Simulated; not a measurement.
System: PtSe2 (layers cut from the bulk crystal).

The cell holds 3 atoms: 2 Se and 1 Pt. Cell: a = 3.710 Å, b = 3.710 Å, c = 28.500 Å, α = 90.0°, β = 90.0°, γ = 120.0°. It derives from PtSe2. Vacuum lies along c.

```xyz
3
Lattice="3.7097 0.0000 0.0000 -1.8548 3.2127 0.0000 0.0000 0.0000 28.5000" Properties=species:S:1:pos:R:3
Se    1.8548    1.0709   12.9279
Pt    0.0000    0.0000   14.2500
Se    0.0000    2.1418   15.5721
```

The structure was relaxed with PBE-D3(BJ). At the settings of the band run the largest force is still 0.07 eV/Å. The runs that relaxed it are not among those shown. Spin-orbit coupling is left out unless a run names it. PAW set soft_2, made with PBE.

Gaps computed with an electronic-structure code without a self-energy: PBE 1.39 eV, PBE+SOC 1.21 eV and HSE06 1.95 eV.

Question: What gap should G0W0 on PBE give (6×6×1 mesh, 451 empty bands, screening to 70 eV, default PAW files)?

About 2.47 eV: on its mesh the run moves the gap from 1.64 eV by +0.83 eV. Among the scalar-relativistic levels given, HSE06 is nearest (−0.52 eV). Spin-orbit coupling is not in that value; its −0.18 eV at the PBE level would bring it to about 2.29 eV. Bands and cutoff are finite, so the gap is not at the basis limit. The miss can reach some tenths of an eV and take either sign; the mesh is an error of its own. The mesh in the plane is coarse for a sheet; gap and any exciton binding can still move on denser ones. The runs have no spin polarisation. For a closed low-spin shell that is the natural state; where a d or f shell is open it is a constraint, and the gap is then not the crystal's own. With d states at the gap, one-shot GW leans hard on its start. The many-body steps are scalar-relativistic: spin-orbit coupling is not in them.

Measured cost of this study's runs, whether or not they are used above (PtSe2, 3 atoms, k-mesh 6×6×1, cutoff 420 eV), all on 1 × NVIDIA H100 80GB HBM3 (shared by up to 6 runs) with 3 threads of AMD EPYC 7R13 (Zen 3), shared host:

| run | level | empty bands | screening cutoff | frequencies | wall time |
| --- | --- | --- | --- | --- | --- |
| SCF and bands | PBE | – | – | – | 8.6 s |
| G0W0 | PBE | 451 | 70 eV | contour deformation | 23 s |
| SCF and bands | HSE06 | – | – | – | 20 s |
| SCF and bands | PBE, spin-orbit | – | – | – | 7.8 s |

[Paths, hosts, dates, memory and timing lines, banners, echoed tables and standing remarks are left out of the program output.]

[Logs are printed without paths, hosts, clocks, repeated set-up lines and the standing remarks that a program may print on its own settings, such as how far it seeks lower states.]

[Runs of the session that timed out or met a known fault of the program may be left out.]

[Cells called generated may have been cut or substituted from an entry of the Crystallography Open Database or the Materials Project.]

[Hosts, paths, dates, database ids (printed as entryN), source tags and the programs' standing remarks are cut or masked in the printed files.]
